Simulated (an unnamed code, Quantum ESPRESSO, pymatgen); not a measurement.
# CuAsS (Lautite): relaxed cells against the measured structure

A determination of CuAsS (Lautite) (doi:10.1107/S1600536808004492, 2008; from the Crystallography Open Database) has the symmetry Pnma by its coordinates and, in the standard setting, a = 11.3470 Å, b = 3.7533 Å, c = 5.4530 Å, at 298 K. Of 1 other database entry left by a screen for date, conditions and known doubts (one for each paper, copies merged, outliers from papers on other subjects dropped), 1 agrees within 0.3 % on the edges; its volume differs by +0.1 %. The paper may order the axes otherwise. The database also has entries of this formula in Pna2_1, which weren't examined. The calculations give a static lattice, without the thermal and zero-point expansion that the measured cell holds, so a cell somewhat smaller than measured can be the better one. How near does each level of theory come, and at what cost?

Program: the unnamed code. Level of theory: plane-wave DFT, scalar-relativistic, without spin-orbit coupling; levels PBEsol, PBEsol+U, r2SCAN and LDA, program as each step says. Results are calculated unless marked as measured.

This is a report of a sequence of runs, with most program output left out.

## 1. Set-up

The structure is orthorhombic, space group Pnma (No. 62). The conventional cell has a = 11.347 Å, b = 3.753 Å, c = 5.453 Å, α = 90.00°, β = 90.00°, γ = 90.00°. Cu has 3 S at 2.29 to 2.30 Å and 1 As at 2.41 Å nearest. Nearest to As lie 1 S at 2.24 Å and 1 Cu at 2.41 Å and 2 As at 2.50 Å. Nearest to S lie 1 As at 2.24 Å and 3 Cu at 2.29 to 2.30 Å. Farther neighbours and most contacts between anions are not listed.

## 2. PBEsol, the base run

PBEsol is the base level; it sets the cell against which the other runs are read. The cutoff is 420 eV.

The input, input.yaml:

```yaml
crystal:
  lattice:
    - [11.347, 0.0, 0.0]
    - [0.0, 3.7533, 0.0]
    - [0.0, 0.0, 5.453]
  atoms:
    - { symbol: Cu, position: [0.17454, 0.25, 0.06264], spin: 0.6 }
    - { symbol: Cu, position: [0.32546, 0.75, 0.56264], spin: 0.6 }
    - { symbol: Cu, position: [0.67454, 0.25, 0.43736], spin: 0.6 }
    - { symbol: Cu, position: [0.82546, 0.75, 0.93736], spin: 0.6 }
    - { symbol: As, position: [0.01373, 0.25, 0.35177] }
    - { symbol: As, position: [0.48627, 0.75, 0.85177] }
    - { symbol: As, position: [0.51373, 0.25, 0.14823] }
    - { symbol: As, position: [0.98627, 0.75, 0.64823] }
    - { symbol: S, position: [0.16576, 0.75, 0.8196] }
    - { symbol: S, position: [0.33424, 0.25, 0.3196] }
    - { symbol: S, position: [0.66576, 0.75, 0.6804] }
    - { symbol: S, position: [0.83424, 0.25, 0.1804] }
magnetization:
  spin_polarized: true
kpoints:
  mp_grid: { grid: [3, 7, 5] }
scf:
  occupations: { method: fermi_dirac, width: 0.05 }
hamiltonian:
  xc: pbesol
  pseudopotentials: { kind: paw, paw: { folder: soft_1 }, xc_functional: pbe }
relax:
  f_tol: 0.01
  max_steps: 60
  cell: { stress_tol: 0.02 }
output:
  forces: true
  stress: true
```

The run is started by

```bash
$ dft run input.yaml --threads 4 --pin off --max-ram 8192MiB --backend cpu --events-out ev --progress --plain --runs-dir out
```

Elapsed: 2.2 min, on 4 threads of Arm Neoverse V1, shared host; peak memory 1.3 GiB; 8.5 min of CPU time.

The PAW files were generated with PBE; the program regenerates their frozen core and local potential for this functional.

The steps of the relaxation:

```csv
step,energy less that of the first step (eV),largest force component (eV/Å),pressure (GPa),volume (Å³)
1,0.0000,0.5642,-1.42,232.24
2,-0.0973,0.2868,-0.92,229.57
3,-0.1324,0.0283,0.18,225.93
4,-0.1331,0.0134,0.00,226.28
5,-0.1332,0.0072,-0.01,226.33
6*,-0.1312,0.0073,-0.01,226.33
```

Relaxation steps marked * repeat the geometry before them on a plane-wave basis chosen anew for their cell, so energy and pressure can jump there.

Forces are held to the 8 operations that the run works with; a distortion that breaks them can't arise in this run.

```csv
"conventional cell, symmetrised",before,after,change
a (Å),11.347,11.257,-0.8 %
b (Å),3.753,3.756,+0.1 %
c (Å),5.453,5.353,-1.8 %
volume (Å³/atom),19.35,18.86,-2.5 %
```

The atoms that moved most (Å, as changes of fractional coordinates times the final cell):

```csv
atom,dx,dy,dz,length
S9,0.042,0.000,0.052,0.066
S11,0.042,0.000,-0.052,0.066
S10,-0.042,0.000,0.052,0.066
S12,-0.042,0.000,-0.052,0.066
As6,-0.012,0.000,-0.020,0.023
As5,0.012,0.000,-0.020,0.023
As7,0.012,0.000,0.020,0.023
As8,-0.012,0.000,0.020,0.023
```

The relaxed structure:

```
Cu As S
1.0
    11.25699    0.00000    0.00000
     0.00000    3.75617    0.00000
     0.00000    0.00000    5.35268
Cu As S
4 4 4
Direct
  0.17545 0.25000 0.06372
  0.32455 0.75000 0.56372
  0.67545 0.25000 0.43628
  0.82455 0.75000 0.93628
  0.01479 0.25000 0.34800
  0.48521 0.75000 0.84800
  0.51479 0.25000 0.15200
  0.98521 0.75000 0.65200
  0.16947 0.75000 0.82926
  0.33053 0.25000 0.32926
  0.66947 0.75000 0.67074
  0.83053 0.25000 0.17074
```

Conventional cell: a = 11.2570 Å (-0.79 %), b = 3.7562 Å (+0.08 %), c = 5.3527 Å (-1.84 %); volume 18.861 Å³ an atom; the starting moments died out.

PBEsol: volume error -2.5 %.

## 3. PBEsol+U (Cu 4 eV)

A Hubbard U on the d shell shifts its levels and weakens its share in the bonds.

Edit input.yaml of step 2 so:

```diff
@@ -27,2 +27,5 @@
   pseudopotentials: { kind: paw, paw: { folder: soft_1 }, xc_functional: pbe }
+  hubbard:
+    sites: [{ species: Cu, l: d, u_eff: 4.0 }]
+    projectors: ortho-atomic
 relax:
```

Run time: 3.4 min. Hardware: 4 threads; peak memory 1.4 GiB.

Conventional cell: a = 11.2683 Å (-0.69 %), b = 3.7667 Å (+0.36 %), c = 5.3995 Å (-0.98 %); volume 19.098 Å³ an atom; the starting moments died out.

PBEsol+U (Cu 4 eV): volume error -1.3 %, against -2.5 % for PBEsol; the edges move by 0.88 % at most.

## 4. r2SCAN

One rung up, r2SCAN tells covalent, metallic and weak bonds apart. The cutoff is 500 eV.

Edit input.yaml of step 3 so:

```diff
@@ -25,7 +25,4 @@
 hamiltonian:
-  xc: pbesol
-  pseudopotentials: { kind: paw, paw: { folder: soft_1 }, xc_functional: pbe }
-  hubbard:
-    sites: [{ species: Cu, l: d, u_eff: 4.0 }]
-    projectors: ortho-atomic
+  xc: r2scan
+  pseudopotentials: { kind: paw, paw: { folder: soft_1 } }
 relax:
```

Run time: 4.8 min. Hardware: 4 threads; peak memory 1.9 GiB; 19 min of CPU time.

The PAW files were generated with PBE; the program regenerates their frozen core for this functional.

Conventional cell: a = 11.3402 Å (-0.06 %), b = 3.7718 Å (+0.49 %), c = 5.4040 Å (-0.90 %); volume 19.262 Å³ an atom; the starting moments died out.

r2SCAN: volume error -0.5 %, against -2.5 % for PBEsol; the edges move by 0.96 % at most.

## 5. LDA

LDA binds too strongly as a rule, so it should give a small cell.

Edit input.yaml of step 4 so:

```diff
@@ -25,4 +25,4 @@
 hamiltonian:
-  xc: r2scan
-  pseudopotentials: { kind: paw, paw: { folder: soft_1 } }
+  xc: lda
+  pseudopotentials: { kind: paw, paw: { folder: soft_1 }, xc_functional: pbe }
 relax:
```

Elapsed: 2.4 min, on 4 threads; peak memory 1.2 GiB.

Conventional cell: a = 11.1526 Å (-1.71 %), b = 3.7185 Å (-0.93 %), c = 5.2919 Å (-2.95 %); volume 18.289 Å³ an atom; the starting moments died out.

LDA: volume error -5.5 %, against -2.5 % for PBEsol; the edges move by 1.13 % at most.

## 6. All runs together

```csv
run,Δa (%),Δb (%),Δc (%),ΔV (%),largest atom shift from the start (Å),wall time
PBEsol,-0.79,+0.08,-1.84,-2.5,0.066,2.2 min
PBEsol+U (Cu 4 eV),-0.69,+0.36,-0.98,-1.3,0.039,3.4 min
r2SCAN,-0.06,+0.49,-0.90,-0.5,0.049,4.8 min
LDA,-1.71,-0.93,-2.95,-5.5,0.077,2.4 min
```

Shifts are changes of fractional coordinates times the final cell. The unnamed code times are on 4 threads of Arm Neoverse V1, shared host.

## 7. Summary of results

| Quantity | Value |
| --- | --- |
| measured volume | 19.353 Å³ an atom |
| range over the levels shown, base settings | -5.5 to -0.5 % |
| a, r2SCAN | 11.3402 Å (measured 11.3470 Å) |
| b, r2SCAN | 3.7718 Å (measured 3.7533 Å) |
| c, r2SCAN | 5.4040 Å (measured 5.4530 Å) |

**Reading.** Among the levels shown here at base settings, nearest the measured volume is r2SCAN (-0.5 %) and furthest LDA (-5.5 %). Thermal and zero-point motion add to the measured volume, from a few tenths of a percent in stiff or open networks to a few percent in soft salts, soft metals and crystals of the lightest elements, and a static lattice lacks it, so the fair target lies somewhat below the measured value, by an amount that wasn't calculated. The order among levels that lie close together is therefore not settled, and convergence was looked at for the base level at most. PBEsol adds 3.0 points of volume to LDA, and both lie below the measurement. The error isn't isotropic: the best volume hides -0.9 % on c and +0.5 % on b. The U moves the volume by +1.2 points and leaves the state without moments; what a given U does depends on the projectors. No denser mesh or higher cutoff was run at the base level, so convergence in that isn't shown. The runs end metallic in PBEsol and LDA and with a gap in PBEsol+U (Cu 4 eV) and r2SCAN, so part of the spread is a change of electronic state. Among the unnamed-code levels shown, wall times run from 2.2 min (PBEsol) to 4.8 min (r2SCAN); they depend on the number of relaxation steps and on a shared host as well as on the functional. The series held 3 more runs that this account leaves out, of which 2 didn't finish. A further level at base settings is among them, so «nearest», «furthest» and the ranges hold for the levels shown alone.

[Logs are printed without paths, hosts, clocks, repeated set-up lines and the standing remarks that a program may print on its own settings, such as how far it seeks lower states.]

[Hosts, paths, dates, database ids (printed as entryN), source tags and the programs' standing remarks are cut or masked in the printed files.]

[Quantum ESPRESSO's closing line is left out.]

[This study's Quantum ESPRESSO runs used version 7.5.]
